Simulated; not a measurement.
**Screening in FeSi2 (Cmce)**

Aim: the electronic dielectric constant of FeSi2 (Cmce) by perturbation theory, a sum over states and the RPA step of G0W0.

Main program and level: unnamed code; linear response on r2SCAN, plane waves, PAW.

Report form: the programs' logs are mostly left out.

In doubt: one-shot GW on d or f shells is unsure (step 4), so the values of those runs are not to be relied on.

**1. Starting point**

Symmetry: Cmce, No. 64, orthorhombic system. Conventional cell: a = 9.863 Å, b = 7.791 Å, c = 7.833 Å, α = 90.00°, β = 90.00°, γ = 90.00°. Fe has 8 Si at 2.33 to 2.44 Å nearest. Nearest to Fe lie 8 Si at 2.34 to 2.39 Å. Nearest to Si lie 4 Fe at 2.34 to 2.43 Å and 5 Si at 2.45 to 2.59 Å. Nearest to Si lie 4 Fe at 2.33 to 2.44 Å and 5 Si at 2.50 to 2.59 Å. Farther neighbours are not listed.

The cell and positions come from the Crystallography Open Database and are kept as given unless a step says otherwise. The default PAW set here is soft_2. Its files were made with PBE.

**2. Response to a homogeneous field**

The response to a uniform field gives ε∞, a yardstick for the screening that GW builds on its mesh.

This step: dielectric response by perturbation theory, r2SCAN, plane waves, PAW.

input.yaml

```yaml
crystal:
  lattice:
    - [4.9315, -3.8955, 0.0]
    - [4.9315, 3.8955, 0.0]
    - [0.0, 0.0, 7.833]
  atoms:
    - { symbol: Fe, position: [0.1914, 0.8086, 0.1851] }
    - { symbol: Fe, position: [0.3086, 0.6914, 0.6851] }
    - { symbol: Fe, position: [0.8086, 0.1914, 0.8149] }
    - { symbol: Fe, position: [0.6914, 0.3086, 0.3149] }
    - { symbol: Fe, position: [0.2146, 0.2146, 0.0] }
    - { symbol: Fe, position: [0.2854, 0.2854, 0.5] }
    - { symbol: Fe, position: [0.7854, 0.7854, 0.0] }
    - { symbol: Fe, position: [0.7146, 0.7146, 0.5] }
    - { symbol: Si, position: [0.3277, 0.4177, 0.2261] }
    - { symbol: Si, position: [0.1723, 0.0823, 0.7261] }
    - { symbol: Si, position: [0.4177, 0.3277, 0.7739] }
    - { symbol: Si, position: [0.0823, 0.1723, 0.2739] }
    - { symbol: Si, position: [0.6723, 0.5823, 0.7739] }
    - { symbol: Si, position: [0.8277, 0.9177, 0.2739] }
    - { symbol: Si, position: [0.5823, 0.6723, 0.2261] }
    - { symbol: Si, position: [0.9177, 0.8277, 0.7261] }
    - { symbol: Si, position: [0.8536, 0.4028, 0.0512] }
    - { symbol: Si, position: [0.6464, 0.0972, 0.5512] }
    - { symbol: Si, position: [0.4028, 0.8536, 0.9488] }
    - { symbol: Si, position: [0.0972, 0.6464, 0.4488] }
    - { symbol: Si, position: [0.1464, 0.5972, 0.9488] }
    - { symbol: Si, position: [0.3536, 0.9028, 0.4488] }
    - { symbol: Si, position: [0.5972, 0.1464, 0.0512] }
    - { symbol: Si, position: [0.9028, 0.3536, 0.5512] }
kpoints:
  mp_grid: { grid: [4, 4, 4] }
hamiltonian:
  xc: r2scan
scf:
  occupations: { method: fixed }
dielectric: {}
```

On the command line:

```bash
dft run input.yaml --threads 24 --pin off --max-ram 82944MiB --backend cuda --events-out ev --progress --plain --runs-dir out --devices 1 --max-vram 78GiB
```

It took 60 s on 1 × NVIDIA GB200 (shared by 2 runs) with 24 threads of Arm Neoverse V2, shared host; peak memory 18 GiB; 12 min of CPU time.

Numbers from this step:

```
stated error of ε∞ : 0.35
```

One over ε∞ averages 0.05, well under the quarter of exact exchange in PBE0, which by this rule of thumb may open the gap too far.

High-frequency dielectric tensor:

```
20.28  0.00  0.00
 0.00 21.70  0.00
 0.00  0.00 21.69
```

Born effective charge (e), principal values of the symmetric part by kind of site:

| atom | atoms with these values | low | middle | high | mean |
| --- | --- | --- | --- | --- | --- |
| Fe1 | 4 | -7.10 | -6.75 | -5.56 | -6.47 |
| Fe5 | 4 | -7.18 | -6.87 | -6.19 | -6.75 |
| Si9 | 8 | 3.11 | 3.21 | 3.45 | 3.26 |
| Si17 | 8 | 3.06 | 3.32 | 3.68 | 3.35 |

In full for Si17:

```
 3.09 -0.33 -0.20
 0.13  3.57  0.15
 0.24  0.18  3.40
```

**3. Independent-particle spectrum**

The independent-particle spectrum shows where the oscillator strength lies, before excitons and local fields.

This step: independent-particle optics on r2SCAN, plane waves, PAW.

input.yaml: that of step 2 with these lines changed.

```diff
@@ -36,2 +36,4 @@
   occupations: { method: fixed }
-dielectric: {}
+  n_extra_bands: 206
+output:
+  optics: { e_range: [0, 25], de: 0.1, sigma: 0.2 }
```

Run time: 18 s. Hardware: 1 × NVIDIA GB200 (shared by 2 runs) with 24 threads; peak memory 8.6 GiB.

This step gave:

```yaml
eps_infinity_without_local_fields_xx_yy_zz: 20.64, 21.89, 22.01
electrons_in_the_f_sum_xx_yy_zz: 116.2, 116.8, 116.7
bands_in_the_explicit_sum_the_static_value_is_completed_to_all_bands: 302
```

The sum gives ε∞ = 20.64, 21.89 and 22.01 without local fields.

The ε₂ has structure finer than the step of the table below, so its rows give means over 0.5 eV, whole bins alone (the curve runs from 0 to 25 eV). Peaks (eV: height): xx 1.70: 21.3, 5.60: 22.4; yy 2.20: 22.8, 4.90: 20.0; zz 2.20: 24.3, 4.70: 20.3.

Independent particles, no local fields, Gaussian width 0.2 eV. The ε₂ by photon energy; means over each step:

| photon energy (eV) | xx | yy | zz |
| --- | --- | --- | --- |
| 0.5 | 2.3e-4 | 1.1e-4 | 2.3e-4 |
| 1.0 | 0.879 | 0.811 | 0.719 |
| 1.5 | 14.8 | 12.3 | 11.1 |
| 2.0 | 18.5 | 21.0 | 22.5 |
| 2.5 | 14.6 | 20.1 | 20.9 |
| 3.0 | 13.7 | 17.0 | 19.2 |
| 3.5 | 13.8 | 16.4 | 16.3 |
| 4.0 | 14.7 | 17.3 | 16.7 |
| 4.5 | 16.5 | 18.9 | 19.4 |
| 5.0 | 18.5 | 19.6 | 19.4 |
| 5.5 | 21.7 | 18.7 | 17.2 |
| 6.0 | 19.4 | 17.0 | 16.5 |
| 6.5 | 14.6 | 14.2 | 14.1 |
| 7.0 | 10.8 | 10.9 | 10.9 |
| 7.5 | 8.62 | 8.51 | 8.45 |
| 8.0 | 6.74 | 6.61 | 6.73 |
| 8.5 | 5.32 | 5.43 | 5.43 |
| 9.0 | 4.21 | 4.33 | 4.44 |
| 9.5 | 3.50 | 3.45 | 3.63 |
| 10.0 | 2.96 | 2.89 | 2.93 |
| 10.5 | 2.48 | 2.45 | 2.46 |
| 11.0 | 2.09 | 2.08 | 2.12 |
| 11.5 | 1.75 | 1.76 | 1.76 |
| 12.0 | 1.49 | 1.47 | 1.48 |
| 12.5 | 1.28 | 1.27 | 1.24 |
| 13.0 | 1.13 | 1.10 | 1.08 |
| 13.5 | 1.03 | 0.960 | 0.988 |
| 14.0 | 0.920 | 0.874 | 0.875 |
| 14.5 | 0.842 | 0.787 | 0.787 |
| 15.0 | 0.746 | 0.697 | 0.693 |
| 15.5 | 0.676 | 0.617 | 0.610 |
| 16.0 | 0.611 | 0.560 | 0.555 |
| 16.5 | 0.550 | 0.502 | 0.498 |
| 17.0 | 0.492 | 0.466 | 0.451 |
| 17.5 | 0.441 | 0.423 | 0.412 |
| 18.0 | 0.400 | 0.380 | 0.373 |
| 18.5 | 0.362 | 0.344 | 0.348 |
| 19.0 | 0.330 | 0.327 | 0.329 |
| 19.5 | 0.316 | 0.309 | 0.312 |
| 20.0 | 0.297 | 0.291 | 0.293 |
| 20.5 | 0.278 | 0.275 | 0.277 |
| 21.0 | 0.261 | 0.252 | 0.256 |
| 21.5 | 0.248 | 0.240 | 0.240 |
| 22.0 | 0.239 | 0.228 | 0.228 |
| 22.5 | 0.227 | 0.218 | 0.218 |
| 23.0 | 0.211 | 0.206 | 0.204 |
| 23.5 | 0.198 | 0.190 | 0.192 |
| 24.0 | 0.188 | 0.181 | 0.183 |
| 24.5 | 0.180 | 0.172 | 0.171 |

Independent particles, no local fields, Gaussian width 0.2 eV. Table of loss function by photon energy; read off at these points:

| photon energy (eV) | xx | yy | zz |
| --- | --- | --- | --- |
| 1.00 | 3.0e-4 | 1.9e-4 | 2.6e-4 |
| 1.50 | 0.0128 | 0.0110 | 0.00895 |
| 2.00 | 0.0325 | 0.0217 | 0.0206 |
| 2.50 | 0.0383 | 0.0359 | 0.0347 |
| 3.00 | 0.0439 | 0.0422 | 0.0410 |
| 3.50 | 0.0431 | 0.0436 | 0.0482 |
| 4.00 | 0.0457 | 0.0452 | 0.0480 |
| 4.50 | 0.0450 | 0.0468 | 0.0446 |
| 5.00 | 0.0477 | 0.0493 | 0.0506 |
| 5.50 | 0.0439 | 0.0532 | 0.0583 |
| 6.00 | 0.0494 | 0.0559 | 0.0588 |
| 6.50 | 0.0555 | 0.0586 | 0.0590 |
| 7.00 | 0.0657 | 0.0660 | 0.0678 |
| 7.50 | 0.0722 | 0.0712 | 0.0734 |
| 8.00 | 0.0803 | 0.0816 | 0.0821 |
| 8.50 | 0.0853 | 0.0865 | 0.0886 |
| 9.00 | 0.0980 | 0.0939 | 0.0982 |
| 9.50 | 0.110 | 0.104 | 0.105 |
| 10.00 | 0.121 | 0.116 | 0.114 |
| 10.50 | 0.131 | 0.128 | 0.128 |
| 11.00 | 0.144 | 0.139 | 0.140 |
| 11.50 | 0.157 | 0.149 | 0.148 |
| 12.00 | 0.176 | 0.165 | 0.163 |
| 12.50 | 0.196 | 0.187 | 0.180 |
| 13.00 | 0.230 | 0.206 | 0.210 |
| 13.50 | 0.262 | 0.236 | 0.240 |
| 14.00 | 0.295 | 0.276 | 0.269 |
| 14.50 | 0.339 | 0.305 | 0.305 |
| 15.00 | 0.373 | 0.347 | 0.336 |
| 15.50 | 0.436 | 0.390 | 0.390 |
| 16.00 | 0.489 | 0.465 | 0.455 |
| 16.50 | 0.567 | 0.536 | 0.529 |
| 17.00 | 0.651 | 0.649 | 0.630 |
| 17.50 | 0.779 | 0.749 | 0.760 |
| 18.00 | 0.935 | 0.904 | 0.918 |
| 18.50 | 1.17 | 1.14 | 1.18 |
| 19.00 | 1.48 | 1.46 | 1.48 |
| 19.50 | 1.90 | 1.83 | 1.83 |
| 20.00 | 2.35 | 2.28 | 2.29 |
| 20.50 | 2.91 | 2.78 | 2.79 |
| 21.00 | 3.49 | 3.49 | 3.43 |
| 21.50 | 4.00 | 4.03 | 4.03 |
| 21.90 | 4.13 | 4.38 | 4.38 |
| 22.00 | 4.13 | 4.38 | 4.39 |
| 22.20 | 4.14 | 4.37 | 4.35 |
| 22.50 | 4.09 | 4.34 | 4.38 |
| 23.00 | 3.82 | 4.06 | 4.11 |
| 23.50 | 3.30 | 3.59 | 3.58 |
| 24.00 | 2.71 | 2.97 | 3.00 |
| 24.50 | 2.23 | 2.43 | 2.50 |
| 25.00 | 1.80 | 1.99 | 1.97 |

**4. RPA screening from the G0W0 run**

G0W0 replaces the xc potential by the self-energy, built once from these orbitals. Only a window of levels is corrected, while the sums run over the empty bands that the input names.

This step: G0W0 on r2SCAN, plane waves, PAW.

input.yaml: that of step 3 with these lines changed.

```diff
@@ -31,3 +31,3 @@
 kpoints:
-  mp_grid: { grid: [4, 4, 4] }
+  mp_grid: { grid: [2, 2, 2] }
 hamiltonian:
@@ -36,4 +36,7 @@
   occupations: { method: fixed }
-  n_extra_bands: 206
-output:
-  optics: { e_range: [0, 25], de: 0.1, sigma: 0.2 }
+gw:
+  n_empty_bands: 898
+  ecut_chi: 120.0
+  qp_bands: [v4, c4]
+  qp_kpoints: band_edges
+  screening: { model: contour_deformation }
```

The job ended after 12 s (1 × NVIDIA GB200 (shared by 2 runs) with 24 threads; peak memory 3.7 GiB; 37 s of CPU time).

Numbers from this step:

- bands summed: 994
- RPA ε∞ on this mesh (eigenvalues): 20.84, 21.58, 21.70
- plane waves in the screening matrix: 887
- G0W0 gap on the mesh: 1.184 eV
- k of the valence top: -0.5, -0.5, 0
- k of the conduction bottom: 0, 0, 0
- starting gap on the mesh: 0.9668 eV
- least direct G0W0 gap on the computed points: 1.326 eV

The gap on the mesh goes from 0.97 eV to 1.18 eV, a correction of +0.22 eV, though a band edge has moved to another state.

Mean over the mesh in bins of 0.25 1/Å. The static inverse dielectric function, diagonal by length of q+G:

| length of q+G (Å⁻¹) | static inverse dielectric function, diagonal |
| --- | --- |
| 0.48 | 0.0939 |
| 0.71 | 0.140 |
| 1.03 | 0.223 |
| 1.29 | 0.293 |
| 1.55 | 0.367 |
| 1.74 | 0.417 |
| 2.02 | 0.494 |
| 2.27 | 0.556 |
| 2.53 | 0.616 |
| 2.77 | 0.666 |
| 3.01 | 0.710 |
| 3.25 | 0.750 |
| 3.52 | 0.791 |
| 3.76 | 0.825 |
| 4.02 | 0.857 |
| 4.25 | 0.881 |
| 4.51 | 0.905 |
| 4.76 | 0.924 |
| 5.00 | 0.938 |
| 5.25 | 0.950 |
| 5.50 | 0.960 |

**5. The values together**

Times are wall times on 1 × NVIDIA GB200 (shared by 2 runs) with 24 threads of Arm Neoverse V2, shared host, good to a factor of about two.

| method | mesh | ε∞, low | middle | high | mean | time |
| --- | --- | --- | --- | --- | --- | --- |
| perturbation theory (local fields and xc kernel) | 4×4×4 (response on 800 points) | 20.28 | 21.69 | 21.70 | 21.22 | 60 s |
| sum over states (no local fields) | 4×4×4 | 20.64 | 21.89 | 22.01 | 21.51 | 18 s |
| RPA with local fields, on the GW mesh | 2×2×2 | 20.84 | 21.58 | 21.70 | 21.37 | 12 s |

**6. Summary of results**

```
perturbation theory (local fields and xc kernel) : 20.28, 21.69, 21.70
sum over states (no local fields)                : 20.64, 21.89, 22.01
RPA with local fields, on the GW mesh            : 20.84, 21.58, 21.70
```

In words: Mean Born effective charge: Fe1 -6.47, Fe5 -6.75, Si9 3.26, Si17 3.35 e. Distinct peaks of the ε₂ (xx) stand at 1.7 and 5.6 eV; the one at 5.6 eV is strongest. The loss function (xx) has its highest peak at 22.2 eV. The sum without local fields gives 21.51 in the mean against 21.22 by perturbation theory; local fields lower ε∞ and the xc kernel gives part of it back, though the sum also carries the error of its own mesh. The RPA values on the 2×2×2 mesh average 1.01 times those of perturbation theory (means 21.37 and 21.22). Without the xc kernel RPA should lie a little lower; here the means agree. r2SCAN usually puts the gap too low, which tends to raise ε∞. Ions are clamped, so the lattice part of the static constant is not in these numbers.

[Paths, hosts, dates, memory and timing lines, banners, echoed tables and standing remarks are left out of the program output.]

[Logs are printed without paths, hosts, clocks, repeated set-up lines and the standing remarks that a program may print on its own settings, such as how far it seeks lower states.]

[Runs of the session that timed out or met a known fault of the program may be left out.]

[Cells called generated may have been cut or substituted from an entry of the Crystallography Open Database or the Materials Project.]

[Hosts, paths, dates, database ids (printed as entryN), source tags and the programs' standing remarks are cut or masked in the printed files.]
